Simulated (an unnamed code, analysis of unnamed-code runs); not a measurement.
# V_P-V_S in monolayer ZnPS3: energy, spin and levels, part 3 of 3

We look for the structure, spin, formation energy and gap states of neutral V_P-V_S in monolayer ZnPS3. Model: a cell of 40 host atoms with 1 P and 1 S taken out.

unnamed code; plane-wave PAW DFT, PBE; supercells relaxed in a periodic cell with vacuum, the primitive cell and the final single points with the Coulomb interaction cut along the normal.

So far. Step 4 (Band edges against the vacuum level): The band edges were searched for over the zone, on the density of this mesh. The valence top lies 6.09 eV and the conduction bottom 4.01 eV below the vacuum level: a gap of 2.08 eV. Step 5 (Relaxing the neutral defect): With the common shift of the atoms taken out, the largest displacement is 1.12 Å, and the sheet with its defect is 0.80 Å thicker than the perfect one.

### Step 6. Energies and states on the vacuum scale

Level of this step: plane-wave PAW DFT, PBE, Coulomb cut-off along the normal; single point of a defect in a monolayer on the structure relaxed with PBE (unnamed code).

Single points with the cut-off give energies without the images along the normal, and levels against the vacuum; the images in the plane remain.

The cell differs from the one that the last finished run ended in (c 17.000 → 33.000 Å).

The input, q0_M1.point.pbe/input.yaml:

```yaml
crystal:
  lattice:
    - [12.02398906, 0.00038646, 0.0]
    - [-6.01101367, 10.41364623, 0.0]
    - [0.0, 0.0, 33.0]
  atoms:
    - { symbol: Zn, position: [-0.00203528, -0.002747, 0.50136389] }
    - { symbol: Zn, position: [0.33396406, 0.155313, 0.4939988] }
[... 8 atom lines left out ...]
    - { symbol: Zn, position: [0.0138522, 0.49408486, 0.48133345] }
[... 11 atom lines left out ...]
    - { symbol: P, position: [0.64620353, 0.33343191, 0.49970692] }
[... 1 atom line left out ...]
    - { symbol: S, position: [0.82083577, 0.48182126, 0.46669355] }
    - { symbol: S, position: [0.67247982, 0.18508711, 0.46665315] }
    - { symbol: S, position: [0.6714258, 0.47504036, 0.54407562] }
    - { symbol: S, position: [0.52978306, 0.19179932, 0.54403107] }
[... 9 atom lines left out ...]
    - { symbol: S, position: [0.82841581, 0.82176529, 0.54897306] }
  periodic: [true, true, false]
basis:
  ecutwfc: 420
  xc_grid: 2
hamiltonian:
  xc: pbe
kpoints:
  mp_grid: { grid: [1, 1, 1] }
magnetization:
  spin_polarized: true
  initial_magnetization: 1
  spin_locking: { lock_magnetization: hard }
scf:
  occupations: { method: fixed }
  max_iter: 80
output:
  forces: true
  eigenvalues: true
  eigenstates: { localisation: true }
  populations: true
  band_densities: [{ bands: [v1, v1] }, { bands: [c1, c1] }]
  dos: { e_range: [-4, 4], de: 0.05, method: smearing }
  write_density: true
  write_potential: true
  volumetric_format: npy
checkpoint:
  write: "../q0_M1.point.pbe.run"
  compress: false
  write_wavefunctions: false
  write_every: 100000
```

Launch:

```console
$ dft run input.yaml --threads 4 --pin off --max-ram 9420MiB --backend cpu --events-out ev --progress --plain --runs-dir out
```

Numbers of over 12 decimals in the logs are rounded to 6 here.

What it wrote:

```text
[...]
Crystal: 38 atoms, lattice volume = 4132.124 Å³
Basis set: ecut = 420 eV, 80709 PW (Γ), exchange–correlation on 162×162×450 points (8 copies of the dense FFT grid, shifted against one another)
Bands: 173, of which v1, the nominal top of the filled ones, is band 135 counted from 1 (134 counted from 0)
Symmetry: 1 space group operations
[...]
k-points: 1
[...]
Starting moments: Σ|m| = 1 μB on 38 of 38 sites
[...]
SCF iter   1: F=—  HF=-52609.155537 eV  |F-HF|=—  |Δ(HF+E_count)|=         —  Δρ=1.01e-2 (↑1.01e-2 ↓9.90e-3)  dr2=2.22e1  dr2_m=6.06e-2  M=1.000 μB ∫|m|=1.028 μB  β_m=0.30  ethr=3.10e-3  ⟨swp⟩=6.0  Hψ=1592  notcnv=0  defer=68
[...]
SCF iter  15: F=-52602.934556 eV  HF=-52602.934556 eV  |F-HF|=2.14e-9  |Δ(HF+E_count)|=   3.75e-9  Δρ=1.20e-7 (↑8.55e-8 ↓1.20e-7)  dr2=3.61e-9  dr2_m=1.43e-10  M=1.000 μB ∫|m|=1.142 μB  ethr=1.00e-12  ⟨swp⟩=9.0  Hψ=2181  notcnv=0
SCF 1 converged in 15 iterations: F = -52602.934556 eV  dr2 = 3.61e-9
[...]
WARN: The output density's exchange-correlation potential varies sharply where the density is thin. Do not read a vacuum level from v_tot or v_xc, or from such a field of the output density. [...]
SCF converged after 15 iterations
[...]
Magnetization: 1.0000 μB (135.0000 up, 134.0000 down)
Absolute magnetization: 1.1434 μB (∫|ρ↑−ρ↓|, with the PAW one-centre terms)
[...]
Per-site moments (μB) at R_I (Å): [(-0.000124267, 1.053598), (0.000305742, 0.988178), (3.4711375847883754e-5, 0.838750), [... 35 left out ...]
Free energy (F): -52602.934556 eV
[...]
Internal energy: -52602.934556 eV  (E = F + TS)
E sigma→0 (E₀):  -52602.934556 eV
Fermi energy:    -6.020198 (↑ -6.020198, ↓ -6.343980) eV
[...]
--- Forces (eV/Å), atoms counted from 1 ---
  atom   1  Zn    -0.00411363    -0.00153392     0.00508912
  atom   2  Zn    -0.00915101    -0.00067650     0.00505940
  [... 8 atoms left out ...]
  atom  11  Zn    -0.00128359     0.00337615    -0.00184007
  [... 9 atoms left out ...]
  atom  21  Zn    -0.00228484     0.00569400     0.00490380
  atom  22  Zn    -0.00217375    -0.00384616     0.00285762
  atom  23  P     -0.00004350     0.00094224     0.01611984
  [... 1 atom left out ...]
  atom  25  S      0.01037780     0.00205732    -0.00445775
  atom  26  S      0.00709098     0.00035612    -0.00529531
  atom  27  S      0.00016506    -0.00375649    -0.00439562
  atom  28  S      0.00386918     0.00408398    -0.00273851
  [... 1 atom left out ...]
  atom  30  Zn    -0.00144409    -0.00338688     0.00274755
  [... 5 atoms left out ...]
  atom  36  S      0.00412233    -0.00404037     0.00260708
  [... 2 atoms left out ...]
  max |Σ_I F_I| component: 4.05e-6 eV/Å
--- Band table (eV) ---
[...]
° read free of the cell's end (the report's vacuum.weakly_bound_levels)
--- Löwdin populations: 38 sites ---
  site symbol       q [e]    m [muB]
     0     Zn     10.7485    -0.0003
     1     Zn     10.7317    -0.0004
  [... 8 atoms left out ...]
    10     Zn     10.7327     0.0003
  [... 9 atoms left out ...]
    20     Zn     10.7184     0.0095
    21     Zn     10.7325     0.0003
    22      P      4.1471    -0.0115
  [... 1 atom left out ...]
    24      S      6.5738     0.1542
    25      S      6.5740     0.1545
    26      S      6.4750     0.2527
    27      S      6.4743     0.2533
  [... 1 atom left out ...]
    29     Zn     10.7186     0.0094
  [... 5 atoms left out ...]
    35      S      6.4621     0.0074
  [... 2 atoms left out ...]
  spilling = 0.015291 (of n_electrons = 269.000000)
--- Band densities, each state counted as filled ---
  window                                       electrons  max residual (eV)  cut levels
  bands: [v1, v1]                    1.000000 + 1.000000             2.3e-4           0
  bands: [c1, c1]                    1.000000 + 1.000000             2.2e-4           0
```

The job ended after 100 s (4 threads of Arm Neoverse V1, shared host; peak memory 4.7 GiB; 6.4 min of CPU time).

With the cut-off the largest force on the relaxed structure is 0.016 eV/Å, so the structure stays at rest.

From eigenstates.tsv, first k-point; energies on the run's zero. The participation number counts the atoms that a state is spread over, of 38; bands count from 0.

```tsv
spin	band	energy (eV)	occupation	participation	largest share on	share
down	128	-6.602	1.00	23.2	S20	0.07
down	129	-6.573	1.00	15.2	S24	0.14
down	130	-6.549	1.00	16.2	S7	0.10
down	131	-6.423	1.00	13.9	S10	0.17
down	132	-6.357	1.00	15.5	S19	0.13
down	133	-6.344	1.00	14.0	S10	0.15
down	134	-5.708	0.00	7.7	S28	0.21
down	135	-4.398	0.00	8.4	P23	0.20
down	136	-3.754	0.00	26.4	Zn12	0.09
down	137	-3.387	0.00	26.6	P23	0.07
down	138	-3.182	0.00	27.8	Zn29	0.06
up	129	-6.588	1.00	16.8	S24	0.13
up	130	-6.560	1.00	16.0	S6	0.10
up	131	-6.460	1.00	13.4	S28	0.13
up	132	-6.370	1.00	15.5	S19	0.13
up	133	-6.366	1.00	12.3	S10	0.21
up	134	-6.020	1.00	9.1	S28	0.18
up	135	-4.449	0.00	8.2	P23	0.20
up	136	-3.764	0.00	26.3	Zn12	0.09
up	137	-3.394	0.00	26.9	Zn29	0.07
up	138	-3.192	0.00	27.8	Zn29	0.07
up	139	-3.148	0.00	25.3	Zn30	0.09
```

Under PBE at the zone centre alone, the highest filled state is spin up, spread over 9 of 38 atoms, and the lowest empty one, 0.31 eV above it, is spin down, spread over 8 of 38 atoms.

Valence electrons by atom (Löwdin), nearest atoms first, with the excess over far atoms of the same element, which can also hold differences between inequivalent host sites (the log counts sites from 0):

```tsv
atom	distance from the centre (Å)	electrons	excess
P23	1.84	4.147	-0.108
S27	2.31	6.475	-0.013
S28	2.32	6.474	-0.014
S25	2.90	6.574	0.086
S26	2.91	6.574	0.086
Zn11	3.41	10.733	-0.016
Zn22	3.41	10.732	-0.016
Zn30	3.61	10.719	-0.030
```

The largest moments in the atoms' spheres: S28 0.14, S27 0.14, S26 0.09, S25 0.09, Zn21 0.02, Zn30 0.02 μB.

Spin density in the ca plane at fractional y = 0.334, through the centre, with atoms of P and S within 0.45 Å of it.

Values in units of 1e-3 e/Å³, 13 rows by 16 columns, each cell a mean:
```
 0.0  0.0  0.0  0.0 -0.1 -0.1  0.0  0.0  0.0  0.0  0.0  0.0  0.0  0.0  0.0  0.0
 0.0  0.0  0.0  0.0 -0.1 -0.2 -0.2  0.0  0.0  0.0  0.0  0.0  0.0  0.0  0.0  0.0
 0.0  0.0  0.0  0.0 -0.1 -0.2 -0.3 -0.1  0.0  0.0  0.0  0.0  0.0  0.0  0.0  0.0
 0.0  0.0  0.0  0.0 -0.1 -0.6 -1.3 -1.1 -0.3 -0.1  0.0  0.0  0.0  0.0  0.0  0.0
 0.0  0.0  0.0  0.0 -0.1 -0.4 -0.6 -2.3 -0.7 -0.2  0.0  0.0  0.0  0.0  0.0  0.0
 0.0  0.0  0.0  0.0 -0.1 -0.6 -0.3 -1.4 -0.5 -0.2  0.0  0.0  0.0  0.0  0.0  0.0
 0.0  0.0  0.0  0.0 -0.5 -0.6 -0.4 -0.3 -0.3 -0.1  0.0  0.0  0.0  0.0  0.0  0.0
 0.0  0.0  0.0  0.0 -0.1 -0.2 -0.1  0.0 -0.1 -0.1  0.0  0.0  0.0  0.0  0.0  0.0
 0.0  0.0  0.0  0.0  0.0  0.0  0.0  0.0 -0.1  0.0  0.0  0.0  0.0  0.0  0.0  0.0
 0.0  0.0  0.0  0.0  0.0 -0.1  0.0  0.0 -0.1  0.0  0.0  0.0  0.0  0.0  0.0  0.0
 0.0  0.0  0.0  0.0 -0.2 -0.1  0.0  0.0 -0.1  0.0  0.0  0.0  0.0  0.0  0.0  0.0
 0.0  0.0  0.0  0.0 -0.2 -0.1  0.0 -0.1 -0.1  0.0  0.0  0.0  0.0  0.0  0.0  0.0
 0.0  0.0  0.0 -0.1  0.0 -0.3  0.0  0.0  0.0  0.0  0.0  0.0  0.0  0.0  0.0  0.0
```
Columns run along c (16.0 Å, from fractional 0.30 to 0.78 of the cell), rows up along a (12.0 Å). Atoms in or near the plane, at fractional coordinates: P at (0.46, 0.17), P at (0.53, 0.15), S at (0.44, 0.01), S at (0.55, 0.30), P at (0.50, 0.65), S at (0.46, 0.51).

Electrostatic potential energy in the ca plane at fractional y = 0.334, through the centre, with atoms of P and S within 0.45 Å of it. With pseudopotentials it is smooth inside the atoms' cores, unlike the true potential.

Values in eV, 13 rows by 16 columns, each cell a mean:
```
  0   0   0  -4 -26 -13  -3  -2  -1   0   0   0   0   0   0   0
  0   0   0  -1  -2  -3  -3  -2  -1   0   0   0   0   0   0   0
  0   0   0   0  -1  -2  -3  -2  -1   0   0   0   0   0   0   0
  0   0   0   0  -1  -4 -18 -11  -1   0   0   0   0   0   0   0
  0   0   0   0  -1  -8 -41 -28  -3   0   0   0   0   0   0   0
  0   0   0   0  -6 -26 -21 -11  -3   0   0   0   0   0   0   0
  0   0   0   0 -14 -39 -13  -2  -1   0   0   0   0   0   0   0
  0   0   0   0  -3 -10  -3  -2  -3  -1   0   0   0   0   0   0
  0   0   0   0  -1  -2  -2  -8 -33 -12   0   0   0   0   0   0
  0   0   0  -1  -4 -13  -5 -12 -35 -12   0   0   0   0   0   0
  0   0   0  -1 -15 -43 -20 -36 -23  -2   0   0   0   0   0   0
  0   0   0  -2 -14 -28 -13 -34 -20  -2   0   0   0   0   0   0
  0   0   0  -6 -37 -23  -4  -5  -3  -1   0   0   0   0   0   0
```
Columns run along c (16.0 Å, from fractional 0.30 to 0.78 of the cell; values clipped at the 3rd and 97th percentile), rows up along a (12.0 Å). Atoms in or near the plane, at fractional coordinates: P at (0.46, 0.17), P at (0.53, 0.15), S at (0.44, 0.01), S at (0.55, 0.30), P at (0.50, 0.65), S at (0.46, 0.51).

Valence density in the ca plane at fractional y = 0.334, through the centre, with atoms of P and S within 0.45 Å of it. It is the smooth field of the valence electrons, not physical close to the nuclei.

Ten even steps from '0' (0.0 e/Å³) to '9' (1.1 e/Å³), each cell a mean:
```
00000000013778841000000000000000000000000000
00000000001244321000000000000000000000000000
00000000000000000000000000000000000000000000
00000000000000000000000000000000000000000000
00000000000000000000000000000000000000000000
00000000000000011110000000000000000000000000
00000000000000112333100000000000000000000000
00000000000000014433421000000000000000000000
00000000000000125412532100000000000000000000
00000000000012357754421100000000000000000000
00000000000137899642111000000000000000000000
00000000000159549621000000000000000000000000
00000000000137788410000000000000000000000000
00000000000012443210000000000000000000000000
00000000000000010000012321000000000000000000
00000000000000000000258875200000000000000000
00000000000000000001378378300000000000000000
00000000000011221101379787200000000000000000
00000000000024444323579853100000000000000000
00000000000024215666446521000000000000000000
00000000000135535666313310000000000000000000
00000000001357753234444210000000000000000000
00000000013889842101222100000000000000000000
00000000015944852000000000000000000000000000
```
Columns run along c (16.0 Å, from fractional 0.30 to 0.78 of the cell), rows up along a (12.0 Å). Atoms in or near the plane, at fractional coordinates: P at (0.46, 0.17), P at (0.53, 0.15), S at (0.44, 0.01), S at (0.55, 0.30), P at (0.50, 0.65), S at (0.46, 0.51).

Formation energy from total energies, with P (black phosphorus) and S (S12 rings, Pnnm; not the stable S8 form) as references:

```tsv
total moment (μB)	formation energy (eV)
1	2.41
```

Levels in the gap that spread over about a quarter of the atoms at most (wider ones, and those within about 0.1 eV of an edge, are left out):

```tsv
spin	occupation	above the perfect sheet's valence top (eV)	atoms it spreads over
down	0.00	0.38	7.7
down	0.00	1.69	8.4
up	0.00	1.64	8.2
```

### Step 7. Results

| Item | Value |
| --- | --- |
| valence top of the perfect sheet below vacuum | 6.09 eV |
| gap of the perfect sheet (PBE) | 2.08 eV |
| largest displacement, common shift taken out | 1.12 Å |
| atoms nearest to the centre | P 1.84, S 2.31, S 2.32, S 2.90, S 2.91, Zn 3.41, Zn 3.41 Å |
| formation energy, elements as references (PBE) | 2.41 eV |
| moment of the lowest state among those obtained | 1 μB |
| levels over 0.1 eV inside the gap, on about a quarter of the atoms or fewer | 3 |

What this shows: Under PBE the neutral defect costs 2.41 eV against the perfect sheet and the elements' reference phases, with the moment held at 1 μB, the only one obtained. 3 localised Kohn–Sham levels lie inside the gap, counting those on about a quarter of the atoms or fewer and clear of the band edges; the lowest empty one is 1.70 eV below the conduction bottom. Limits: the images lie 12.0 Å apart in the plane; semilocal functionals make the gap too small and spread bound carriers; Kohn–Sham levels are not transition levels, and excitons, strong in sheets, are left out; a free-standing sheet, no substrate.

[Logs are printed without paths, hosts, clocks, repeated set-up lines and the standing remarks that a program may print on its own settings, such as how far it seeks lower states.]

[Hosts, paths, dates, database ids (printed as entryN), source tags and the programs' standing remarks are cut or masked in the printed files.]

[Maps of the electrostatic potential energy from the unnamed code leave out the sawtooth potential of an applied field or a dipole correction, so their vacuum need not be flat.]
